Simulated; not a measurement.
# FeSi: which magnetic order is lowest

Wanted: the moments of FeSi and the energy of each order that was tried.

Main program and level: unnamed code; PBE; plane-wave spin-polarised DFT, collinear, default PAW files, self-consistent single point.

The database entry behind the starting cell differs from later determinations by our own check (an axis about 1.4 % long against later determinations), so it need not match the best structure at ambient conditions.

### Step 1. The starting structure

The structure is cubic, space group P2_13 (No. 198). The conventional cell has a = 4.551 Å, b = 4.551 Å, c = 4.551 Å, α = 90.00°, β = 90.00°, γ = 90.00°. Fe has 7 Si at 2.32 to 2.55 Å nearest. Nearest to Si lie 7 Fe at 2.32 to 2.55 Å. Farther neighbours are not listed.

### Step 2. Order 1, typed as ferro ++++

A self-consistent run from these starting moments shows which magnetic state they lead to.

All moments start parallel, the simplest order.

Contents of input.yaml:

```yaml
crystal:
  lattice:
    - [4.5507, 0.0, 0.0]
    - [0.0, 4.5507, 0.0]
    - [0.0, 0.0, 4.5507]
  atoms:
    - { symbol: Fe, position: [0.13652, 0.13652, 0.13652], spin: 2.8 }
    - { symbol: Fe, position: [0.36348, 0.86348, 0.63652], spin: 2.8 }
    - { symbol: Fe, position: [0.63652, 0.36348, 0.86348], spin: 2.8 }
    - { symbol: Fe, position: [0.86348, 0.63652, 0.36348], spin: 2.8 }
    - { symbol: Si, position: [0.8424, 0.8424, 0.8424] }
    - { symbol: Si, position: [0.6576, 0.1576, 0.3424] }
    - { symbol: Si, position: [0.3424, 0.6576, 0.1576] }
    - { symbol: Si, position: [0.1576, 0.3424, 0.6576] }
magnetization:
  spin_polarized: true
kpoints:
  mp_grid: { grid: [10, 10, 10] }
hamiltonian:
  xc: pbe
scf:
  occupations: { method: fermi_dirac, width: 0.15 }
  lower_state_search: "off"
checkpoint:
  write: ground.run
  compress: false
  write_wavefunctions: false
  write_every: 100000
```

Started as:

```bash
dft run input.yaml --threads 4 --pin off --max-ram 8192MiB --backend cpu --events-out ev --progress --plain --runs-dir out
```

Numbers of over 12 decimals in the logs are rounded to 6 here.

The program printed:

```text
band count auto-derived: 56 (N_el = 80.0; filled up to band 40; 55 by the electrons, moments and atoms)
Engine: dft, aarch64-unknown-linux-gnu
Pseudopotentials: kind: paw
Pseudopotential: Fe, paw, valence charge 16, recommended cutoff 420 eV (normal), Fe.paw
Pseudopotential: Si, paw, valence charge 4, recommended cutoff 420 eV (normal), Si.paw
Functional definition: PBE
  parameter kappa = 0.804
  parameter beta = 0.066725
  exchange = pbe_x(kappa = kappa, mu = beta*pi^2/3)
  correlation = pbe_c(beta = beta)
Crystal: 8 atoms, lattice volume = 94.240 Å³
Basis set: ecut = 420 eV, 1839 PW (Γ)
Bands: 56, of which v1, the nominal top of the filled ones, is band 40 counted from 1 (39 counted from 0)
Symmetry: 12 space group operations
Space group: P213 (ITA 198), of the structure as read, at distance tolerance 4.6e-5 Å
Magnetic group: BNS 198.9 (UNI 1511), of the structure as read, at distance tolerance 4.6e-5 Å
k-points: 76 of 1000 (time reversal used)
Non-local potential: Fe, projectors of the file, l = 0: 3, l = 1: 2, l = 2: 3, l = 3: 1
Non-local potential: Si, projectors of the file, l = 0: 2, l = 1: 2, l = 2: 2
PAW form: soft (Blöchl's): semilocal exchange-correlation on the pseudo side does not see the compensation charge
PAW one-centre angular grid: Fe, 590 points (default); XC on 64 Gauss nodes
PAW one-centre angular grid: Si, 110 points (default); XC on 64 Gauss nodes
Initial density: superposition of atomic densities (chi_scale 0.1, normalization cell)
Starting moments: Σ|m| = 11.2 μB on 4 of 8 sites
Initial wavefunctions: pseudopotential atomic-orbital guess
Functional: x = pbe(κ = 0.804, μ = 0.219515), c = pbe(β = 0.066725)
SCF iter   1: F=—  HF=-20468.597231 eV  |F-HF|=—  |Δ(HF+E_count)|=         —  Δρ=9.10e-2 (↑7.52e-2 ↓9.10e-2)  dr2=3.65e0  dr2_m=5.54e0  M=5.622 μB ∫|m|=7.129 μB  β_m=0.30  ethr=3.10e-3  ⟨swp⟩=7.1  Hψ=33399  notcnv=0
preconditioner: auto → Kerker (q_TF=auto, 2.655 Å⁻¹)  [metal: Δε(μ)=0.002 eV  Ē_g=7.899 eV  σ=0.150 eV  W_gap=0.00  n_scr=26 (ndim 8)  ℏωp=26.5 eV  f_vac=0.000  D(μ)=6.38/eV (n_scr^D=80)]
spin=Collinear: Kerker preconditioning applied to the charge; magnetization (m = ρ↑ − ρ↓) channel mixes plain (no charge-response kernel on spin).
SCF iter   2: F=—  HF=-20468.753622 eV  |F-HF|=—  |Δ(HF+E_count)|=   1.56e-1  Δρ=7.51e-2 (↑7.51e-2 ↓5.77e-2)  dr2=1.53e0  dr2_m=3.51e0  M=5.309 μB ∫|m|=6.859 μB  β_m=0.30  ethr=3.10e-3  ⟨swp⟩=2.0  Hψ=11428  notcnv=0  defer=363
SCF iter   3: F=—  HF=-20468.823533 eV  |F-HF|=—  |Δ(HF+E_count)|=   6.99e-2  Δρ=5.54e-2 (↑5.54e-2 ↓5.10e-2)  dr2=8.27e-1  dr2_m=2.31e0  M=4.989 μB ∫|m|=6.553 μB  β_m=0.30  ethr=1.92e-3  ⟨swp⟩=2.0  Hψ=9700  notcnv=0  defer=363
SCF iter   4: F=—  HF=-20468.773695 eV  |F-HF|=—  |Δ(HF+E_count)|=   4.98e-2  Δρ=3.92e-2 (↑3.92e-2 ↓3.92e-2)  dr2=1.85e-2  dr2_m=1.32e0  M=4.860 μB ∫|m|=6.398 μB  β_m=0.30  ethr=1.03e-3  ⟨swp⟩=2.0  Hψ=13868  notcnv=0  defer=363
SCF iter   5: F=—  HF=-20468.902253 eV  |F-HF|=—  |Δ(HF+E_count)|=   1.29e-1  Δρ=3.42e-2 (↑3.24e-2 ↓3.42e-2)  dr2=7.34e-3  dr2_m=9.56e-1  M=4.623 μB ∫|m|=6.128 μB  β_m=0.30  ethr=2.31e-5  ⟨swp⟩=2.3  Hψ=15176  notcnv=0  defer=327
SCF iter   6: F=—  HF=-20468.991002 eV  |F-HF|=—  |Δ(HF+E_count)|=   8.87e-2  Δρ=2.80e-2 (↑2.76e-2 ↓2.80e-2)  dr2=7.60e-4  dr2_m=6.69e-1  M=4.457 μB ∫|m|=5.914 μB  β_m=0.30  ethr=9.18e-6  ⟨swp⟩=2.2  Hψ=13507  notcnv=0  defer=325
SCF iter   7: F=—  HF=-20469.053960 eV  |F-HF|=—  |Δ(HF+E_count)|=   6.30e-2  Δρ=2.39e-2 (↑2.33e-2 ↓2.39e-2)  dr2=1.53e-3  dr2_m=4.81e-1  M=4.310 μB ∫|m|=5.714 μB  β_m=0.30  ethr=9.49e-7  ⟨swp⟩=2.1  Hψ=14404  notcnv=0  defer=325
SCF iter   8: F=—  HF=-20469.096849 eV  |F-HF|=—  |Δ(HF+E_count)|=   4.29e-2  Δρ=2.01e-2 (↑1.99e-2 ↓2.01e-2)  dr2=9.06e-4  dr2_m=3.46e-1  M=4.190 μB ∫|m|=5.542 μB  β_m=0.30  ethr=9.49e-7  ⟨swp⟩=2.0  Hψ=14178  notcnv=0  defer=325
SCF iter   9: F=—  HF=-20469.126778 eV  |F-HF|=—  |Δ(HF+E_count)|=   2.99e-2  Δρ=1.72e-2 (↑1.70e-2 ↓1.72e-2)  dr2=4.97e-4  dr2_m=2.52e-1  M=4.087 μB ∫|m|=5.388 μB  β_m=0.30  ethr=9.49e-7  ⟨swp⟩=2.5  Hψ=15820  notcnv=0  defer=325
SCF iter  10: F=—  HF=-20469.148212 eV  |F-HF|=—  |Δ(HF+E_count)|=   2.14e-2  Δρ=1.46e-2 (↑1.46e-2 ↓1.46e-2)  dr2=2.68e-5  dr2_m=1.84e-1  M=3.999 μB ∫|m|=5.252 μB  β_m=0.30  ethr=6.22e-7  ⟨swp⟩=2.3  Hψ=15521  notcnv=0  defer=325
[...]
spin-set hold released at iteration 10 (site moments contracting): the magnetisation degrees of freedom join the quasi-Newton model from the next iteration; the mixer history was flushed
SCF iter  11: F=—  HF=-20469.163902 eV  |F-HF|=—  |Δ(HF+E_count)|=   1.57e-2  Δρ=1.28e-2 (↑1.27e-2 ↓1.28e-2)  dr2=4.21e-5  dr2_m=1.40e-1  M=3.914 μB ∫|m|=5.124 μB  β_m=0.32  ethr=3.35e-8  ⟨swp⟩=3.0  Hψ=17069  notcnv=0  defer=325
SCF iter  12: F=—  HF=-20469.201854 eV  |F-HF|=—  |Δ(HF+E_count)|=   3.80e-2  Δρ=7.51e-3 (↑7.51e-3 ↓7.29e-3)  dr2=3.48e-4  dr2_m=4.70e-2  M=3.599 μB ∫|m|=4.652 μB  β_m=0.74  ethr=3.35e-8  ⟨swp⟩=4.6  Hψ=23659  notcnv=0  defer=325
SCF iter  13: F=—  HF=-20469.227741 eV  |F-HF|=—  |Δ(HF+E_count)|=   2.59e-2  Δρ=2.69e-3 (↑1.80e-3 ↓2.69e-3)  dr2=1.36e-3  dr2_m=3.98e-3  M=3.020 μB ∫|m|=3.831 μB  β_m=0.87  ethr=3.35e-8  ⟨swp⟩=4.3  Hψ=25425  notcnv=0  defer=326
SCF iter  14: F=—  HF=-20469.233819 eV  |F-HF|=—  |Δ(HF+E_count)|=   6.08e-3  Δρ=3.39e-3 (↑3.39e-3 ↓1.33e-3)  dr2=1.56e-2  dr2_m=1.15e-3  M=2.746 μB ∫|m|=3.467 μB  β_m=0.60  ethr=3.35e-8  ⟨swp⟩=3.5  Hψ=21742  notcnv=0  defer=326  recentre
SCF iter  15: F=—  HF=-20469.232985 eV  |F-HF|=—  |Δ(HF+E_count)|=   8.33e-4  Δρ=4.97e-4 (↑4.97e-4 ↓4.76e-4)  dr2=4.18e-5  dr2_m=1.96e-4  M=2.528 μB ∫|m|=3.175 μB  β_m=0.81  ethr=3.35e-8  ⟨swp⟩=3.7  Hψ=20514  notcnv=0  defer=326
SCF iter  16: F=—  HF=-20469.233514 eV  |F-HF|=—  |Δ(HF+E_count)|=   5.29e-4  Δρ=2.39e-4 (↑2.39e-4 ↓2.27e-4)  dr2=9.77e-6  dr2_m=4.43e-5  M=2.397 μB ∫|m|=3.016 μB  β_m=0.90  ethr=3.35e-8  ⟨swp⟩=3.1  Hψ=16763  notcnv=0  defer=326
SCF iter  17: F=—  HF=-20469.233647 eV  |F-HF|=—  |Δ(HF+E_count)|=   1.32e-4  Δρ=8.77e-5 (↑7.19e-5 ↓8.77e-5)  dr2=1.46e-5  dr2_m=4.39e-7  M=2.293 μB ∫|m|=2.889 μB  β_m=0.92  ethr=1.22e-8  ⟨swp⟩=3.1  Hψ=17521  notcnv=0  defer=326
SCF iter  18: F=—  HF=-20469.233645 eV  |F-HF|=—  |Δ(HF+E_count)|=   1.29e-6  Δρ=3.28e-5 (↑1.91e-5 ↓3.28e-5)  dr2=2.84e-7  dr2_m=4.66e-7  M=2.293 μB ∫|m|=2.890 μB  β_m=0.91  ethr=1.22e-8  ⟨swp⟩=2.2  Hψ=11040  notcnv=0  defer=326
SCF iter  19: F=—  HF=-20469.233646 eV  |F-HF|=—  |Δ(HF+E_count)|=   9.08e-7  Δρ=1.89e-5 (↑1.89e-5 ↓4.61e-6)  dr2=3.71e-7  dr2_m=6.81e-8  M=2.285 μB ∫|m|=2.881 μB  β_m=0.96  ethr=3.55e-10  ⟨swp⟩=2.5  Hψ=15435  notcnv=0  defer=326
SCF iter  20: F=-20469.233646 eV  HF=-20469.233646 eV  |F-HF|=2.55e-10  |Δ(HF+E_count)|=   1.16e-7  Δρ=3.86e-6 (↑1.82e-6 ↓3.86e-6)  dr2=3.33e-9  dr2_m=6.71e-9  M=2.282 μB ∫|m|=2.876 μB  ethr=1.25e-10  ⟨swp⟩=1.0  Hψ=21851  notcnv=0
SCF 1 converged in 20 iterations: F = -20469.233646 eV  dr2 = 3.33e-9
  greatest PAW one-centre occupation: 1.000 electrons in one spin orbital (limit 2), on the Fe atom at site 3 (counted from 0), in its partial waves of l = 1
SCF converged after 20 iterations
Magnetization: 2.2819 μB (41.1410 up, 38.8590 down)
Absolute magnetization: 2.8763 μB (∫|ρ↑−ρ↓|, with the PAW one-centre terms)
Spin contamination: 0.0417 ħ² per cell (⟨S²⟩ above its minimum at these occupations)
Per-site moments (μB) at R_I (Å): [(0.629148, 0.956285), (0.629148, 0.956285), (0.629148, 0.956285), (0.629148, 0.956285), (-0.032294, 0.956285), (-0.032294, 0.956285), (-0.032294, 0.956285), (-0.032294, 0.956285)]
Free energy (F): -20469.233646 eV
Harris-Foulkes:  -20469.233646 eV  (|F-HF|=2.55e-10)
Internal energy: -20468.686999 eV  (E = F + TS)
E sigma→0 (E₀):  -20468.960323 eV
Entropy (-TS):   -0.546647 eV (-68.331 meV/atom)
Fermi energy:    15.464630 eV
--- Per-component energies (eV) ---
  E_band       = -890.494088
  E_kinetic    = 1593.359289
  E_local      = -10806.686149  (includes V_loc(G=0)·N_el)
  E_nonlocal   = 956.852122
  E_hartree    = 4684.750881
  E_xc         = -702.836500
  E_vxc        = -808.711983  (∫ρ·V_xc dr)
  E_paw        = -7508.807755  (= ΣΔE_a)
  E_vpaw       = -1194.804962  (= ΣTr[D̂ρ^β])
  E_aug_tail   = 0.003393  (compensation charges beyond the density's cutoff)
  E_ewald      = -8685.322279
  E_smearing   = -0.546647  (= −TS)
  E_closure    = 0.000000  (closes the sum)
  Σ components = -20469.233646   (vs F -20469.233646, Δ=0.00e0)
```

Elapsed: 46 s, on 4 threads of Arm Neoverse V1, shared host; peak memory 0.77 GiB; 3 min of CPU time.

The column dr2 measures how far the density is from self-consistency, as an energy; F and HF (Harris–Foulkes) agree once it is small.

Site moment by atom:

| atom | site moment (μB) |
| --- | --- |
| Fe1 | 0.629 |
| Fe2 | 0.629 |
| Fe3 | 0.629 |
| Fe4 | 0.629 |
| Si5 | -0.032 |
| Si6 | -0.032 |
| Si7 | -0.032 |
| Si8 | -0.032 |

The run ends ferromagnetic, with moments up to 0.629 μB.

### Step 3. Start 2: antiferro ++−−

Opposed moments come next; the k mesh has the same density, so that energies compare.

input.yaml: that of step 2 with these lines changed.

```diff
@@ -8,4 +8,4 @@
     - { symbol: Fe, position: [0.36348, 0.86348, 0.63652], spin: 2.8 }
-    - { symbol: Fe, position: [0.63652, 0.36348, 0.86348], spin: 2.8 }
-    - { symbol: Fe, position: [0.86348, 0.63652, 0.36348], spin: 2.8 }
+    - { symbol: Fe, position: [0.63652, 0.36348, 0.86348], spin: -2.8 }
+    - { symbol: Fe, position: [0.86348, 0.63652, 0.36348], spin: -2.8 }
     - { symbol: Si, position: [0.8424, 0.8424, 0.8424] }
```

The program printed:

```text
[...]
Crystal: 8 atoms, lattice volume = 94.240 Å³
Basis set: ecut = 420 eV, 1839 PW (Γ)
Bands: 56, of which v1, the nominal top of the filled ones, is band 40 counted from 1 (39 counted from 0)
Symmetry: 2 space group operations
[...]
k-points: 312 of 1000 (time reversal used)
[...]
Starting moments: Σ|m| = 11.2 μB on 4 of 8 sites
Starting magnetic order: altermagnet, d-wave, planar spin-momentum locking; spin-degenerate planes through Γ normal to [0 1 0], [1 0 0] of the run's lattice
[...]
SCF iter   1: F=—  HF=-20468.454055 eV  |F-HF|=—  |Δ(HF+E_count)|=         —  Δρ=8.08e-2 (↑8.08e-2 ↓8.08e-2)  dr2=3.50e0  dr2_m=5.12e0  M=-0.000 μB ∫|m|=7.053 μB  β_m=0.30  ethr=3.10e-3  ⟨swp⟩=5.8  Hψ=132188  notcnv=0  defer=804
[...]
SCF iter  29: F=-20469.225747 eV  HF=-20469.225747 eV  |F-HF|=9.17e-10  |Δ(HF+E_count)|=  3.97e-10  Δρ=4.99e-7 (↑4.99e-7 ↓4.97e-7)  dr2=8.89e-10  dr2_m=1.41e-11  M=0.000 μB ∫|m|=0.000 μB  ethr=3.36e-12  ⟨swp⟩=1.0  Hψ=82339  notcnv=0
WARN: the starting moments were not kept: the SCF closed with an absolute magnetisation of 2.9e-5 μB, where they sum to 11.2 μB in size (4 sites). That is at most 0.1 of that sum. Measured as dr2_m measures the in/out step, that magnetisation stands 3.2e-10 eV from none, at or under the dr2_threshold of 1.0e-7 eV: it is no larger than a step whose dr2_m would equal this threshold. The system may hold no moment; this  [...]
SCF 1 converged in 29 iterations: F = -20469.225747 eV  dr2 = 8.89e-10
[...]
SCF converged after 29 iterations
Magnetization: 0.0000 μB (40.0000 up, 40.0000 down)
Absolute magnetization: 0.0000 μB (∫|ρ↑−ρ↓|, with the PAW one-centre terms)
[...]
Per-site moments (μB) at R_I (Å): [(5.471313141710688e-6, 0.956285), (5.4713131420335875e-6, 0.956285), (7.234753820939949e-6, 0.956285), (7.234753820912331e-6, 0.956285), (-2.724918893847935e-7, 0.956285), (-2.7249188886414354e-7, 0.956285), (-3.347171985595188e-7, 0.956285), (-3.34717198561346e-7, 0.956285)]
Free energy (F): -20469.225747 eV
[...]
Internal energy: -20468.667556 eV  (E = F + TS)
E sigma→0 (E₀):  -20468.946652 eV
Entropy (-TS):   -0.558192 eV (-69.774 meV/atom)
Fermi energy:    15.462960 eV
[...]
```

It took 4.6 min on 4 threads; peak memory 2.2 GiB; 18 min of CPU time.

The site moment vanishes on all atoms.

The run ends non-magnetic by the rule used here (no moment over 0.15 μB; the largest is 0.000), 0.987 meV an atom above the first run in free energy.

### Step 4. Run 3 (antiferro q=(1/2,1/2,1/2) +−+−+−+−)

Wavevectors q are in fractions of the reciprocal vectors of the first cell as typed.

The cell is doubled to 16 atoms to hold this order.

Contents of input.yaml:

```yaml
crystal:
  lattice:
    - [9.1014, 0.0, 0.0]
    - [4.5507, 4.5507, 0.0]
    - [4.5507, 0.0, 4.5507]
  atoms:
    - { symbol: Fe, position: [0.93174, 0.13652, 0.13652], spin: 2.8 }
    - { symbol: Fe, position: [0.43174, 0.13652, 0.13652], spin: -2.8 }
    - { symbol: Fe, position: [0.43174, 0.86348, 0.63652], spin: 2.8 }
    - { symbol: Fe, position: [0.93174, 0.86348, 0.63652], spin: -2.8 }
    - { symbol: Fe, position: [0.70478, 0.36348, 0.86348], spin: 2.8 }
    - { symbol: Fe, position: [0.20478, 0.36348, 0.86348], spin: -2.8 }
    - { symbol: Fe, position: [0.93174, 0.63652, 0.36348], spin: 2.8 }
    - { symbol: Fe, position: [0.43174, 0.63652, 0.36348], spin: -2.8 }
    - { symbol: Si, position: [0.5788, 0.8424, 0.8424] }
    - { symbol: Si, position: [0.0788, 0.8424, 0.8424] }
    - { symbol: Si, position: [0.0788, 0.1576, 0.3424] }
    - { symbol: Si, position: [0.5788, 0.1576, 0.3424] }
    - { symbol: Si, position: [0.7636, 0.6576, 0.1576] }
    - { symbol: Si, position: [0.2636, 0.6576, 0.1576] }
    - { symbol: Si, position: [0.5788, 0.3424, 0.6576] }
    - { symbol: Si, position: [0.0788, 0.3424, 0.6576] }
magnetization:
  spin_polarized: true
kpoints:
  mp_grid: { grid: [5, 10, 10] }
hamiltonian:
  xc: pbe
scf:
  occupations: { method: fermi_dirac, width: 0.15 }
  lower_state_search: "off"
checkpoint:
  write: ground.run
  compress: false
  write_wavefunctions: false
  write_every: 100000
```

The program printed:

```text
[...]
Crystal: 16 atoms, lattice volume = 188.480 Å³
Basis set: ecut = 420 eV, 3695 PW (Γ)
Bands: 112, of which v1, the nominal top of the filled ones, is band 80 counted from 1 (79 counted from 0)
Symmetry: 3 space group operations
[...]
k-points: 86 of 500 (time reversal used)
[...]
Starting moments: Σ|m| = 22.4 μB on 8 of 16 sites
[...]
Free energy (F): -40938.450786 eV
[...]
Internal energy: -40937.334401 eV  (E = F + TS)
E sigma→0 (E₀):  -40937.892594 eV
Entropy (-TS):   -1.116386 eV (-69.774 meV/atom)
Fermi energy:    15.462980 eV
[...]
[key lines of the parts left out:]
SCF converged after 34 iterations
Magnetization: 0.0000 μB (80.0000 up, 80.0000 down)
```

Run time: 3.3 min. Hardware: 4 threads; peak memory 2.2 GiB.

The site moment vanishes on all atoms.

The run ends non-magnetic by the rule used here (no moment over 0.15 μB; the largest is 0.000), 1.03 meV an atom above the first run in free energy.

(Part 1 of 2 ends here.)

[Logs and program files are shortened in this print: banners, set-up blocks, solver, clock and traceback lines can be left out without a mark of their own.]

[Logs are printed without paths, hosts, clocks, repeated set-up lines and the standing remarks that a program may print on its own settings, such as how far it seeks lower states.]

[Hosts, paths, dates, database ids (printed as entryN), source tags and the programs' standing remarks are cut or masked in the printed files.]

[Where a cell is said to come from a database of computed structures, the database is the Materials Project.]
